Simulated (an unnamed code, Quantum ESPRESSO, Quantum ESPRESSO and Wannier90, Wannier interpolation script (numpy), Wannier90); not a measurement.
# MgRh: spin Hall conductivity from Wannier functions

How well does MgRh turn a charge current into a spin current?

Main program and level: Quantum ESPRESSO and Wannier90; PBE, plane waves, spinors with spin–orbit coupling; Wannier interpolation.

Most raw output is cut from this account.

### Step 1. Starting point

The structure is cubic, space group Pm-3m (No. 221). Conventional cell: a = 3.099 Å, b = 3.099 Å, c = 3.099 Å, α = 90.00°, β = 90.00°, γ = 90.00°. Nearest to Mg lie 8 Rh at 2.68 Å. Rh has 8 Mg at 2.68 Å nearest. Farther neighbours are not listed.

The cell is taken from the Crystallography Open Database. 

### Step 2. Self-consistent run

A spin Hall current needs spin–orbit coupling here, so the states are spinors from the start. The run fixes the density and the energy scale for the windows of the Wannier step.

scf.in

```
&control
  calculation = 'scf', prefix = 'w', outdir = './tmp', pseudo_dir = './pseudo'
/
&system
  ibrav = 0, nat = 2, ntyp = 2
  ecutwfc = 75
  occupations = 'smearing', smearing = 'fd', degauss = 0.003675
  nbnd = 45
  noncolin = .true., lspinorb = .true.
/
&electrons
  conv_thr = 1e-09, mixing_beta = 0.4, mixing_mode = 'plain', electron_maxstep = 100
/
CELL_PARAMETERS angstrom
 3.09920000 0.00000000 0.00000000
 0.00000000 3.09920000 0.00000000
 0.00000000 0.00000000 3.09920000
ATOMIC_SPECIES
 Mg 1.0 Mg.upf
 Rh 1.0 Rh.upf
ATOMIC_POSITIONS crystal
 Mg 0.00000000 0.00000000 0.00000000
 Rh 0.50000000 0.50000000 0.50000000
K_POINTS automatic
 7 7 7 0 0 0
```

Started as:

```sh
$ OMP_NUM_THREADS=1 mpirun -n 2 pw.x -nk 2 -in scf.in > scf.out
```

Wall time 45 s (2 MPI ranks of Arm Neoverse N1, shared host); 90 s of CPU time.

This step gave:

```
Fermi energy : 14.15 eV
```

The run, held to time reversal, converged; its Fermi energy lies at 14.15 eV on this program's zero.

### Step 3. Reference path

A path that lies mostly off the mesh serves as the test of the interpolation.

bands.in

```
&control
  calculation = 'bands', prefix = 'w', outdir = './tmp', pseudo_dir = './pseudo', verbosity = 'low'
/
&system
  ibrav = 0, nat = 2, ntyp = 2
  ecutwfc = 75
  occupations = 'smearing', smearing = 'fd', degauss = 0.003675
  nbnd = 45
  noncolin = .true., lspinorb = .true.
/
&electrons
  conv_thr = 1e-09, mixing_beta = 0.4, mixing_mode = 'plain', electron_maxstep = 100, diago_full_acc = .true.
/
CELL_PARAMETERS angstrom
 3.09920000 0.00000000 0.00000000
 0.00000000 3.09920000 0.00000000
 0.00000000 0.00000000 3.09920000
ATOMIC_SPECIES
 Mg 1.0 Mg.upf
 Rh 1.0 Rh.upf
ATOMIC_POSITIONS crystal
 Mg 0.00000000 0.00000000 0.00000000
 Rh 0.50000000 0.50000000 0.50000000
K_POINTS crystal_b
6
 0.00000000 0.00000000 0.00000000 10
 0.00000000 0.50000000 0.00000000 10
 0.50000000 0.50000000 0.00000000 10
 0.00000000 0.00000000 0.00000000 10
 0.50000000 0.50000000 0.50000000 10
 0.00000000 0.50000000 0.00000000 10
```

Started as:

```sh
$ OMP_NUM_THREADS=1 mpirun -n 2 pw.x -nk 2 -in bands.in > bands.out
```

Run time: 84 s. Hardware: 2 MPI ranks; 2.8 min of CPU time.

### Step 4. States on the Wannier mesh

This interface needs every point of a uniform mesh, without symmetry, and many empty states for the outer window.

nscf.in

```
&control
  calculation = 'nscf', prefix = 'w', outdir = './tmp', pseudo_dir = './pseudo', verbosity = 'low'
/
&system
  ibrav = 0, nat = 2, ntyp = 2
  ecutwfc = 75
  occupations = 'smearing', smearing = 'fd', degauss = 0.003675
  nbnd = 70
  noncolin = .true., lspinorb = .true.
  nosym = .true., noinv = .true.
/
&electrons
  conv_thr = 1e-09, mixing_beta = 0.4, mixing_mode = 'plain', electron_maxstep = 100, diago_full_acc = .true.
/
CELL_PARAMETERS angstrom
 3.09920000 0.00000000 0.00000000
 0.00000000 3.09920000 0.00000000
 0.00000000 0.00000000 3.09920000
ATOMIC_SPECIES
 Mg 1.0 Mg.upf
 Rh 1.0 Rh.upf
ATOMIC_POSITIONS crystal
 Mg 0.00000000 0.00000000 0.00000000
 Rh 0.50000000 0.50000000 0.50000000
K_POINTS crystal
125
 0.0000000000 0.0000000000 0.0000000000 0.00800000
 0.0000000000 0.0000000000 0.2000000000 0.00800000
 0.0000000000 0.0000000000 0.4000000000 0.00800000
 ... (the rest of the uniform mesh)
```

Started as:

```sh
$ OMP_NUM_THREADS=1 mpirun -n 2 pw.x -nk 2 -in nscf.in > nscf.out
```

Elapsed: 7.2 min, on 2 MPI ranks; 14 min of CPU time.

### Step 5. Overlaps, projections and spin matrices

Overlaps between neighbouring points give spreads and the position operator; the spin matrices serve the spin current.

pw2wan.in

```
&inputpp
  outdir = './tmp', prefix = 'w', seedname = 'w'
  write_mmn = .true., write_amn = .true., write_spn = .true., spn_formatted = .true.
/
```

Started as:

```sh
$ OMP_NUM_THREADS=1 mpirun -n 2 pw2wannier90.x -in pw2wan.in > pw2wannier90.out
```

It took 81 s on 2 MPI ranks.

### Step 6. Wannier90

Wannier90 first disentangles the subspace, then fixes the gauge.

w.win

```
num_wann = 26
num_bands = 54
exclude_bands = 1-16
dis_win_max = 49.46
dis_froz_max = 17.15
dis_num_iter = 200
dis_conv_tol = 1e-7
dis_mix_ratio = 0.8
num_iter = 200
conv_tol = 1e-6
conv_window = 4
num_print_cycles = 50
guiding_centres = true
spinors = true
spn_formatted = true
write_u_matrices = true
begin projections
f=0.000000,0.000000,0.000000:s;p
f=0.500000,0.500000,0.500000:s;p;d
end projections
begin unit_cell_cart
ang
 3.09920000 0.00000000 0.00000000
 0.00000000 3.09920000 0.00000000
 0.00000000 0.00000000 3.09920000
end unit_cell_cart
begin atoms_frac
Mg 0.00000000 0.00000000 0.00000000
Rh 0.50000000 0.50000000 0.50000000
end atoms_frac
mp_grid = 5 5 5
begin kpoints
 0.0000000000 0.0000000000 0.0000000000
 0.0000000000 0.0000000000 0.2000000000
 0.0000000000 0.0000000000 0.4000000000
 ... (the rest of the uniform mesh)
end kpoints
```

Started as:

```sh
$ OMP_NUM_THREADS=1 mpirun -n 2 wannier90.x w > wannier90.out
```

This step gave:

| Quantity | Value |
| --- | --- |
| gauge-invariant spread | 24.21 Å² |
| diagonal spread | 0.01265 Å² |
| off-diagonal spread | 6.703 Å² |
| total spread | 30.92 Å² |

### Step 7. Check of the interpolation

Before any sum the model is held against the path.

w.win

```
(the same file with)
geninterp = true
```

Started as:

```sh
$ OMP_NUM_THREADS=1 postw90.x w > geninterp.out
```

Wannier model against the run's bands. Electronic bands along the path, in eV, zero at the Fermi level; # counts the bands kept:

```
  point     #9    #10    #11    #12   #13   #14    #15    #16
      Γ  -0.44  -0.44  -0.19  -0.19  7.98  7.98   8.32   8.32
halfway  -0.86  -0.86  -0.26  -0.26  4.41  4.41  10.05  10.05
      X  -1.33  -1.32  -0.20  -0.20  1.46  1.46  15.25  15.25
halfway  -0.75  -0.75  -0.40  -0.40  1.45  1.45   8.89   8.89
      M   0.42   0.42   0.53   0.53  0.63  0.63   4.86   4.86
halfway  -0.91  -0.91  -0.75  -0.75  4.77  4.78   6.71   6.71
      Γ  -0.44  -0.44  -0.19  -0.19  7.98  7.98   8.32   8.32
halfway  -1.26  -1.26  -1.02  -1.02  6.31  6.31   6.39   6.39
      R   0.56   0.56   3.88   3.88  4.46  4.46   4.46   4.46
halfway  -1.09  -1.09   1.27   1.27  1.76  1.76   9.70   9.70
      X  -1.33  -1.32  -0.20  -0.20  1.46  1.46  15.25  15.25
```

The same for DFT:

```
point     #9    #10    #11    #12   #13   #14   #15   #16
    Γ  -0.44  -0.44  -0.19  -0.19  7.98  7.98  8.32  8.32
    X  -1.33  -1.33  -0.20  -0.20  1.56  1.56  9.21  9.21
    M   0.46   0.46   0.53   0.53  0.67  0.67  4.46  4.46
    Γ  -0.44  -0.44  -0.19  -0.19  7.98  7.98  8.32  8.32
    R   0.58   0.58   4.16   4.16  4.65  4.65  4.65  4.65
    X  -1.33  -1.33  -0.20  -0.20  1.56  1.56  9.21  9.21
```

Numbers from this step:

| Quantity | Value |
| --- | --- |
| miss along the path near the Fermi energy, r.m.s. | 0.0211 eV |
| miss along the path near the Fermi energy, largest | 0.1059 eV |

### Step 8. Interpolation on dense meshes

Now the model is summed over the zone. Several meshes show the convergence; the finer ones use the symmetry of the state to skip equivalent points.

A script takes Wannier90's subspace and gauge as they are, with no iterations of its own, and reads the exact spin matrices. Pairs of states closer than 0.02 eV are damped in the spin and orbital sums (the key broadening serves the optics alone). Meshes are rounded to multiples of the Wannier mesh, and the results are averaged over the point group, which imposes its zeros and equalities. 

berry.in

```
seed = w
model = wannier90
reduce_mesh = true
fermi_energy = 14.15057
temperature = 100
threads = 2
electrons = 11
meshes = 30 30 30  70 70 70  100 100 100
outer_window = 6.83 49.46
frozen_window = 6.83 17.15
broadening = 0.1
```

Started as:

```sh
$ python berry.py berry.in
```

Elapsed: 1.7 min, on 2 threads; peak memory 0.4 GiB.

Counting electrons on the dense mesh moves the Fermi energy by -174 meV from the typed one; the mesh and smearing of the self-consistent run and the miss of the model all enter. All sums of the script use the moved value.

The model follows the run's bands within 1.5 eV of the Fermi energy to 21 meV r.m.s. and 106 meV at worst, inside the 50 and 400 meV that were set as limits.

On the meshes from coarse to fine the spin Hall component z:xy at 100 K reads 121, 119 and 120 (hbar/e) S/cm. The last step changes it by under 1 %, so at the Fermi energy the sum has settled for this model.

T = 100 K, mesh [100, 100, 100]. Table of spin Hall conductivity, z:xy = x:yz = y:zx by shift of the Fermi energy, zero at the neutral filling:

```
shift of the Fermi energy (eV)  spin Hall conductivity, z:xy = x:yz = y:zx ((hbar/e) S/cm)
                         -1.50                                                        -384
                         -1.40                                                        -318
                         -1.35                                                        -309
                         -1.25                                                        -154
                         -1.20                                                        57.6
                         -1.10                                                         540
                         -1.00                                                         887
                         -0.95                                                        1057
                         -0.85                                                        1010
                         -0.75                                                         520
                         -0.70                                                         371
                         -0.60                                                         308
                         -0.55                                                         320
                         -0.45                                                         393
                         -0.35                                                         279
                         -0.30                                                         231
                         -0.20                                                         185
                         -0.10                                                         142
                         -0.05                                                         129
                          0.00                                                         120
                          0.05                                                         112
                          0.10                                                         105
                          0.20                                                        92.9
                          0.30                                                        81.9
                          0.35                                                        77.9
                          0.45                                                          69
                          0.55                                                        54.1
                          0.60                                                        41.9
                          0.70                                                        52.4
                          0.75                                                        56.8
                          0.85                                                        22.4
                          0.95                                                        18.3
                          1.00                                                        12.9
                          1.10                                                         6.9
                          1.20                                                        -1.7
                          1.25                                                        -4.3
                          1.35                                                       -10.6
                          1.40                                                       -13.9
                          1.50                                                       -15.5
```

Lorentzian half width 0.1 eV; sound only where both levels lie in the frozen window. Interband conductivity, Re xx = Re yy = Re zz against photon energy:

```
photon energy (eV)  interband conductivity, Re xx = Re yy = Re zz (S/cm)
            0.0000                                                   496
            0.2500                                                   940
            0.5000                                                  1917
            0.7500                                                  2033
            1.0000                                                  1787
            1.2500                                                  1944
            1.5000                                                  2023
            1.7500                                                  2623
            2.0000                                                  3009
            2.2500                                                  3181
            2.5000                                                  3222
            2.7500                                                  3068
            3.0000                                                  3116
            3.2500                                                  2999
            3.5000                                                  3015
            3.7500                                                  3177
            4.0000                                                  2885
            4.2500                                                  3195
            4.5000                                                  3617
            4.7500                                                  3774
            5.0000                                                  3278
            5.2500                                                  2994
            5.5000                                                  2639
            5.7500                                                  2364
            6.0000                                                  2169
```

### Step 9. Spin Hall conductivity by postw90

postw90 gives one component by its own formula, as a check of size and sign.

w.win

```
(the same file with)
berry = true
berry_task = shc
shc_method = qiao
berry_kmesh = 20 20 20
shc_alpha = 1
shc_beta = 2
shc_gamma = 3
kubo_adpt_smr = false
kubo_smr_fixed_en_width = 0.02
fermi_energy_min = 13.1506
fermi_energy_max = 15.1506
fermi_energy_step = 0.1
```

Started as:

```sh
$ OMP_NUM_THREADS=1 mpirun -n 2 postw90.x w > shc.out
```

T = 0 K, mesh [20, 20, 20]. Spin Hall conductivity, z:xy against shift of the Fermi energy, zero at the Fermi energy typed for the model:

```
shift of the Fermi energy (eV)  spin Hall conductivity, z:xy ((hbar/e) S/cm)
                        -1.000                                          1069
                        -0.900                                           413
                        -0.800                                           324
                        -0.700                                           342
                        -0.600                                           340
                        -0.500                                           262
                        -0.400                                           173
                        -0.300                                           168
                        -0.200                                           138
                        -0.100                                           120
                         0.000                                          86.3
                         0.100                                          62.6
                         0.200                                            79
                         0.300                                          74.6
                         0.400                                          78.7
                         0.500                                          -190
                         0.600                                         -98.8
                         0.700                                           9.9
                         0.800                                          31.5
                         0.900                                          15.7
                         1.000                                          -108
```

The scan is centred on the Fermi energy typed for the model. At zero temperature and on this coarse mesh it is a rough check: at zero shift it gives 86.3, and the dense sum at 100 K gave 120 for this component, at a Fermi energy moved by -174 meV.

### Step 10. A check by hand

The volume an atom is 14.88 Å³, and its cube root, d = 2.46 Å, serves as a length scale. One conductance quantum over that length gives (e²/h)/d = 3.874×10⁻⁵ S / 2.46×10⁻⁸ cm = 1575 S/cm. The computed 120 (ħ/e) × S/cm is 0.08 of that. For a sample with a resistivity of 50 μΩ cm (σ = 2×10⁴ S/cm, a value assumed for the example) the spin Hall angle, θ = (2e/ħ) σ_s/σ, would be 2 × 120/20000 = 1.2 %; authors who leave out the factor 2 quote half of that.

### Step 11. Outcome

| Property | Result |
| --- | --- |
| spin Hall conductivity z:xy (spin:current,field) at 100 K | 120 (hbar/e) S/cm |
| Wannier functions | 26, miss along the path 21 meV r.m.s. near the Fermi energy |

What this shows: The spin Hall conductivity z:xy is 120 (hbar/e) S/cm. Within ±1.0 eV this spin Hall component is largest in size, about 1094, with the Fermi energy shifted by -0.90 eV; away from zero shift the mesh wasn't checked. Only the intrinsic part is computed; wherever there are carriers, scattering adds side-jump and skew parts of either sign.

[Logs and program files are shortened in this print: banners, set-up blocks, solver, clock and traceback lines can be left out without a mark of their own.]

[Logs are printed without paths, hosts, clocks, repeated set-up lines and the standing remarks that a program may print on its own settings, such as how far it seeks lower states.]

[Hosts, paths, dates, database ids (printed as entryN), source tags and the programs' standing remarks are cut or masked in the printed files.]

[Where a cell is said to come from a database of computed structures, the database is the Materials Project.]

[Lattice constants of own cells that a recipe calls measured were typed without a cited source.]

[This study's Quantum ESPRESSO runs used version 7.5.]
